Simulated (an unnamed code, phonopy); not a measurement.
# TlCl (Fm-3m): a volume series of phonon spectra, part 2 of 2

Wanted: mode Grüneisen parameters of TlCl and a free-energy fit over volumes. The starting cell is a computed one from a database.

unnamed code; DFT LDA, scalar-relativistic, plane waves, PAW.

So far, highest frequency (cm⁻¹): step 6 (lattice dynamics at this volume, V/V0 1) 167.

## Step 7: Single point at a scaled cell, V/V0 1.015

Symmetry fixes every atom, so a single point at the scaled cell gives the energy and pressure of this member.

The cell differs from the one that the last finished run ended in (a 4.382 → 4.404 Å, b 4.382 → 4.404 Å, c 4.382 → 4.404 Å).

Input file input.yaml:

```yaml
crystal:
  lattice:
    - [0.0, 3.1138468997, 3.1138468997]
    - [3.1138468997, 0.0, 3.1138468997]
    - [3.1138468997, 3.1138468997, 0.0]
  atoms:
    - { symbol: Tl, position: [0.0, 0.0, 0.0] }
    - { symbol: Cl, position: [0.5, 0.5, 0.5] }
kpoints:
  mp_grid: { grid: [8, 8, 8] }
hamiltonian:
  xc: lda
scf:
  occupations: { method: fixed }
output:
  forces: true
  stress: true
  eigenvalues: true
  write_density: true
  write_potential: true
  elf: true
  volumetric_format: npy
```

Command:

```console
dft run input.yaml --threads 2 --pin off --max-ram 5120MiB --backend cpu --events-out ev --progress --plain --runs-dir out
```

Elapsed: 1.1 s, on 2 threads of Arm Neoverse V2, shared host; peak memory 0.3 GiB.

This step gave:

```
pressure          : -0.4229 GPa
gap on the k-mesh : 1.789 eV
volume per atom   : 30.19 Å³
```

ELF in the ac plane of the conventional cell at fractional y = 0.000, with atoms of Tl and Cl within 0.2 Å of it. It is the smooth field of the valence electrons, not physical close to the nuclei.

Values, 9 rows by 16 columns, each cell a mean:
```
0.16 0.31 0.40 0.22 0.20 0.66 0.84 0.76 0.71 0.83 0.79 0.37 0.15 0.34 0.37 0.20
0.32 0.29 0.23 0.10 0.07 0.28 0.49 0.59 0.60 0.54 0.38 0.13 0.07 0.18 0.27 0.31
0.42 0.37 0.24 0.08 0.04 0.12 0.20 0.24 0.24 0.22 0.16 0.07 0.05 0.16 0.32 0.41
0.80 0.83 0.73 0.32 0.13 0.32 0.40 0.29 0.26 0.36 0.38 0.20 0.17 0.59 0.82 0.82
0.50 0.79 0.82 0.42 0.17 0.36 0.32 0.07 0.07 0.20 0.40 0.24 0.23 0.71 0.85 0.63
0.82 0.80 0.65 0.26 0.11 0.28 0.38 0.35 0.34 0.38 0.35 0.17 0.14 0.51 0.76 0.81
0.29 0.24 0.15 0.05 0.03 0.09 0.17 0.21 0.22 0.19 0.13 0.05 0.04 0.11 0.21 0.27
0.36 0.35 0.29 0.14 0.10 0.39 0.64 0.73 0.74 0.69 0.52 0.19 0.09 0.23 0.34 0.36
0.11 0.24 0.40 0.23 0.22 0.69 0.85 0.69 0.59 0.81 0.81 0.40 0.16 0.35 0.35 0.12
```
Columns run along a (6.2 Å), rows up along c (6.2 Å), edges of the conventional cell, whose origin can differ from the input's. Atoms in or near the plane, at fractional coordinates: Tl at (0.00, 0.00), Tl at (0.50, 0.50), Cl at (0.50, 0.00), Cl at (0.00, 0.50).

Valence density in the ac plane of the conventional cell at fractional y = 0.000, with atoms of Tl and Cl within 0.2 Å of it. It is the smooth field of the valence electrons, not physical close to the nuclei.

Ten steps, logarithmic in the rise over the least value, from '_' (0.0 e/Å³) to '@' (7.8 e/Å³), each cell a mean:
```
@@%%**--..--++**++****==::::==##@@
##**==::..::==++****++--....--++##
++==::..__..::--====--..____..--==
::::..______..::::::..________..::
::....______..::::::..________..::
==--::..__..::======--..____..--==
**++==::..::==**####++--....--++**
++**++--..--**%%@@@@##==::::==****
--**++--::--**%%@@@@##==::::==**++
****==::..--++##%%%%**==::::--++**
++==--..__..--++****==::....::==++
--::..______..------::..____..::--
::..__________..::....________....
--::..______..::----::..____..::--
**++--..__..--==++++==::....::==**
%%##++::..::==******++--..::==**%%
@@%%**--::--++**--++**==::::++##@@
```
Columns run along a (6.2 Å), rows up along c (6.2 Å), edges of the conventional cell, whose origin can differ from the input's. Atoms in or near the plane, at fractional coordinates: Tl at (0.00, 0.00), Tl at (0.50, 0.50), Cl at (0.50, 0.00), Cl at (0.00, 0.50).

Electrostatic potential energy in the ac plane of the conventional cell at fractional y = 0.000, with atoms of Tl and Cl within 0.2 Å of it. With pseudopotentials it is smooth inside the atoms' cores, unlike the true potential.

Ten even steps from '0' (-43 eV) to '9' (9 eV), each cell a mean:
```
00489961004899610
13699985347999841
67899999889999986
99999999999999999
99999999999999999
89999987678999998
36899963125899974
01799840002799840
00699830101699830
03899851003799951
67999985346899986
99999998889999999
99999999999999999
88999999999999998
35899998678999864
01589973016999730
10389960003899610
```
Columns run along a (6.2 Å; values clipped at the 3rd and 97th percentile), rows up along c (6.2 Å), edges of the conventional cell, whose origin can differ from the input's. Atoms in or near the plane, at fractional coordinates: Tl at (0.00, 0.00), Tl at (0.50, 0.50), Cl at (0.50, 0.00), Cl at (0.00, 0.50).

At this level the gap is 1.79 eV on the k-mesh of the self-consistent run, which can miss the band edges.

## Step 8: Lattice dynamics at this volume, V/V0 1.015

input.yaml, the sections that differ from step 7:

```yaml
output:
  eigenvalues: true
phonons:
  method: dfpt
  dielectric: true
  rigid_motions: translations
  qmesh: [4, 4, 4]
  temperatures: { t_max: 1000, t_step: 50 }
  qpath:
    path:
      - [[0.0, 0.0, 0.0], [0.5, 0.0, 0.5], [0.625, 0.25, 0.625]]
      - [[0.375, 0.375, 0.75], [0.0, 0.0, 0.0], [0.5, 0.5, 0.5], [0.5, 0.25, 0.75], [0.5, 0.0, 0.5]]
    npoints: 10
# crystal, kpoints, hamiltonian, scf: as in step 7
```

Wall time 3.2 min (2 threads); peak memory 1.1 GiB; 6.3 min of CPU time.

LO-TO term included. Phonon branches along the path, in cm⁻¹:

```csv
point,branch 1,branch 2,branch 3,branch 4,branch 5,branch 6
Γ,0,0,0,85,85,163
halfway,14,14,56,84,84,143
X,10,16,16,64,76,76
halfway,22,25,30,67,83,93
U,29,34,47,72,99,123
jump to K,29,34,47,72,99,123
halfway,19,33,55,87,117,158
Γ,0,0,0,85,85,163
halfway,29,29,47,107,107,164
L,36,36,70,124,124,161
halfway,36,38,58,103,110,146
W,22,22,49,72,72,135
halfway,20,24,39,68,78,110
X,10,16,16,64,76,76
```

No mode is imaginary beyond numerical noise at the solved wavevectors. The highest zone-centre mode (no LO–TO term) moved by -5.3 % for a volume change of +1.5 %.

## Step 9: Single point at a scaled cell, V/V0 0.985

The cell differs from the one that the last finished run ended in (a 4.404 → 4.360 Å, b 4.404 → 4.360 Å, c 4.404 → 4.360 Å).

input.yaml, the sections that differ from step 8:

```yaml
crystal:
  lattice:
    - [0.0, 3.0828612929, 3.0828612929]
    - [3.0828612929, 0.0, 3.0828612929]
    - [3.0828612929, 3.0828612929, 0.0]
  atoms:
    - { symbol: Tl, position: [0.0, 0.0, 0.0] }
    - { symbol: Cl, position: [0.5, 0.5, 0.5] }
output:
  forces: true
  stress: true
  eigenvalues: true
# kpoints, hamiltonian, scf: as in step 8
# phonons: removed
```

Wall time 0.74 s (2 threads); peak memory 0.29 GiB.

The run ends at a pressure of 0.46 GPa.

## Step 10: Lattice dynamics at this volume, V/V0 0.985

input.yaml, the sections that differ from step 9:

```yaml
output:
  eigenvalues: true
phonons:
  method: dfpt
  dielectric: true
  rigid_motions: translations
  qmesh: [4, 4, 4]
  temperatures: { t_max: 1000, t_step: 50 }
  qpath:
    path:
      - [[0.0, 0.0, 0.0], [0.5, 0.0, 0.5], [0.625, 0.25, 0.625]]
      - [[0.375, 0.375, 0.75], [0.0, 0.0, 0.0], [0.5, 0.5, 0.5], [0.5, 0.25, 0.75], [0.5, 0.0, 0.5]]
    npoints: 10
# crystal, kpoints, hamiltonian, scf: as in step 9
```

It took 2.9 min on 2 threads; peak memory 1.1 GiB.

LO-TO term included. Phonon branches along the path, in cm⁻¹:

```csv
point,branch 1,branch 2,branch 3,branch 4,branch 5,branch 6
Γ,0,0,0,94,94,169
halfway,11,11,60,94,94,149
X,-23,6,6,75,87,87
halfway,-9,23,29,78,93,103
U,21,35,48,83,108,131
jump to K,21,35,48,83,108,131
halfway,16,37,58,97,126,165
Γ,0,0,0,94,94,169
halfway,31,31,49,116,116,171
L,40,40,73,133,133,168
halfway,38,40,60,112,118,154
W,9,9,52,83,83,143
halfway,7,12,40,79,88,119
X,-23,6,6,75,87,87
```

The lowest solved frequency is -23.1 cm⁻¹, so the cell is unstable here and gives no valid free energy. The highest zone-centre mode (no LO–TO term) moved by +5.4 % for a volume change of -1.5 %.

## Step 11: A cell at another volume, V/V0 1.03

The cell differs from the one that the last finished run ended in (a 4.360 → 4.425 Å, b 4.360 → 4.425 Å, c 4.360 → 4.425 Å).

input.yaml, the sections that differ from step 10:

```yaml
crystal:
  lattice:
    - [0.0, 3.129111099, 3.129111099]
    - [3.129111099, 0.0, 3.129111099]
    - [3.129111099, 3.129111099, 0.0]
  atoms:
    - { symbol: Tl, position: [0.0, 0.0, 0.0] }
    - { symbol: Cl, position: [0.5, 0.5, 0.5] }
output:
  forces: true
  stress: true
  eigenvalues: true
# kpoints, hamiltonian, scf: as in step 10
# phonons: removed
```

Wall time 0.87 s (2 threads); peak memory 0.29 GiB.

The run ends at a pressure of -0.81 GPa.

## Step 12: Phonons, V/V0 1.03

Phonons at this volume give one point of F(V, T); meshes stay fixed along the series.

input.yaml, the sections that differ from step 11:

```yaml
output:
  eigenvalues: true
phonons:
  method: dfpt
  dielectric: true
  rigid_motions: translations
  qmesh: [4, 4, 4]
  temperatures: { t_max: 1000, t_step: 50 }
  qpath:
    path:
      - [[0.0, 0.0, 0.0], [0.5, 0.0, 0.5], [0.625, 0.25, 0.625]]
      - [[0.375, 0.375, 0.75], [0.0, 0.0, 0.0], [0.5, 0.5, 0.5], [0.5, 0.25, 0.75], [0.5, 0.0, 0.5]]
    npoints: 10
# crystal, kpoints, hamiltonian, scf: as in step 11
```

The job ended after 3.2 min (2 threads; peak memory 1.1 GiB).

No mode is imaginary beyond numerical noise at the solved wavevectors. The highest zone-centre mode (no LO–TO term) moved by -10.7 % for a volume change of +3.0 %.

## Step 13: Single point at a scaled cell, V/V0 0.97

The cell differs from the one that the last finished run ended in (a 4.425 → 4.338 Å, b 4.425 → 4.338 Å, c 4.425 → 4.338 Å).

input.yaml, the sections that differ from step 12:

```yaml
crystal:
  lattice:
    - [0.0, 3.067132135, 3.067132135]
    - [3.067132135, 0.0, 3.067132135]
    - [3.067132135, 3.067132135, 0.0]
  atoms:
    - { symbol: Tl, position: [0.0, 0.0, 0.0] }
    - { symbol: Cl, position: [0.5, 0.5, 0.5] }
output:
  forces: true
  stress: true
  eigenvalues: true
  write_density: true
  write_potential: true
  elf: true
  volumetric_format: npy
# kpoints, hamiltonian, scf: as in step 12
# phonons: removed
```

Wall time 0.97 s (2 threads); peak memory 0.29 GiB; 1.7 s of CPU time.

The run ends at a pressure of 0.96 GPa.

## Step 14: Lattice dynamics at this volume, V/V0 0.97

input.yaml, the sections that differ from step 13:

```yaml
output:
  eigenvalues: true
phonons:
  method: dfpt
  dielectric: true
  rigid_motions: translations
  qmesh: [4, 4, 4]
  temperatures: { t_max: 1000, t_step: 50 }
  qpath:
    path:
      - [[0.0, 0.0, 0.0], [0.5, 0.0, 0.5], [0.625, 0.25, 0.625]]
      - [[0.375, 0.375, 0.75], [0.0, 0.0, 0.0], [0.5, 0.5, 0.5], [0.5, 0.25, 0.75], [0.5, 0.0, 0.5]]
    npoints: 10
# crystal, kpoints, hamiltonian, scf: as in step 13
```

Elapsed: 2.9 min, on 2 threads; peak memory 1.1 GiB; 5.6 min of CPU time.

The lowest solved frequency is -30.0 cm⁻¹, so the cell is unstable here and gives no valid free energy. The highest zone-centre mode (no LO–TO term) moved by +10.7 % for a volume change of -3.0 %.

## Step 15: A cell at another volume, V/V0 1.05

The cell differs from the one that the last finished run ended in (a 4.338 → 4.454 Å, b 4.338 → 4.454 Å, c 4.338 → 4.454 Å).

input.yaml, the sections that differ from step 14:

```yaml
crystal:
  lattice:
    - [0.0, 3.149234553, 3.149234553]
    - [3.149234553, 0.0, 3.149234553]
    - [3.149234553, 3.149234553, 0.0]
  atoms:
    - { symbol: Tl, position: [0.0, 0.0, 0.0] }
    - { symbol: Cl, position: [0.5, 0.5, 0.5] }
output:
  forces: true
  stress: true
  eigenvalues: true
# kpoints, hamiltonian, scf: as in step 14
# phonons: removed
```

Wall time 0.84 s (2 threads); peak memory 0.29 GiB; 1.5 s of CPU time.

The run ends at a pressure of -1.27 GPa.

## Step 16: Lattice dynamics at this volume, V/V0 1.05

input.yaml, the sections that differ from step 15:

```yaml
output:
  eigenvalues: true
phonons:
  method: dfpt
  dielectric: true
  rigid_motions: translations
  qmesh: [4, 4, 4]
  temperatures: { t_max: 1000, t_step: 50 }
  qpath:
    path:
      - [[0.0, 0.0, 0.0], [0.5, 0.0, 0.5], [0.625, 0.25, 0.625]]
      - [[0.375, 0.375, 0.75], [0.0, 0.0, 0.0], [0.5, 0.5, 0.5], [0.5, 0.25, 0.75], [0.5, 0.0, 0.5]]
    npoints: 10
# crystal, kpoints, hamiltonian, scf: as in step 15
```

The job ended after 3.2 min (2 threads; peak memory 1.1 GiB).

No mode is imaginary beyond numerical noise at the solved wavevectors. The highest zone-centre mode (no LO–TO term) moved by -17.9 % for a volume change of +5.0 %.

## Step 17: How the modes move with volume

This step: DFT LDA, scalar-relativistic, plane waves, PAW (phonopy 4.10.0).

Volume series, by row:

| V/V0 | V (Å³/atom) | pressure (GPa) | E - E0 (meV/atom) | gap (eV) | zero-point energy (meV/atom) | lowest on the path (cm⁻¹) | highest at Gamma without the LO-TO term (cm⁻¹) |
| --- | --- | --- | --- | --- | --- | --- | --- |
| 0.97 | 28.85 | 0.96 | 2.592 | 1.589 | - | -29.97 | 98.96 |
| 0.985 | 29.3 | 0.458 | 0.629 | 1.659 | - | -23.12 | 94.16 |
| 1 | 29.75 | -0.002 | 0 | 1.725 | - | -14.32 | 89.37 |
| 1.015 | 30.19 | -0.423 | 0.603 | 1.789 | 13.89 | 0 | 84.59 |
| 1.03 | 30.64 | -0.807 | 2.321 | 1.85 | 13.46 | 0 | 79.8 |
| 1.05 | 31.23 | -1.269 | 6.193 | 1.927 | 12.88 | 0 | 73.37 |

The optical frequency at Gamma without the LO-TO term, mode 4 by V/V0:

```csv
V/V0,"optical frequency at Gamma without the LO-TO term, mode 4 (cm⁻¹)"
0.9700,99.0
0.9850,94.2
1.0000,89.4
1.0150,84.6
1.0300,79.8
1.0500,73.4
```

## Step 18: What came out

```
lowest frequency over the volumes : -30.0 cm⁻¹
```

What this shows: Imaginary modes appear at V/V0 = 0.97, 0.985 and 1, so too few stable volumes remain for a free-energy fit. Mode Grüneisen parameters diverge near a vanishing branch and are not given. The softest solved mode at V/V0 = 0.97 is 30i cm⁻¹ at q = (0, -0.5, -0.5), and 2 of 8 solved wavevectors carry a mode beyond 8i cm⁻¹. The PAW files were made for PBE and are used here under another functional, for which the program regenerates the frozen cores.

[Logs are printed without paths, hosts, clocks, repeated set-up lines and the standing remarks that a program may print on its own settings, such as how far it seeks lower states.]

[Hosts, paths, dates, database ids (printed as entryN), source tags and the programs' standing remarks are cut or masked in the printed files.]

[A step with changed settings may run another functional than the one named; its input shows which.]

[Of the runs on displaced cells, only some may be shown.]
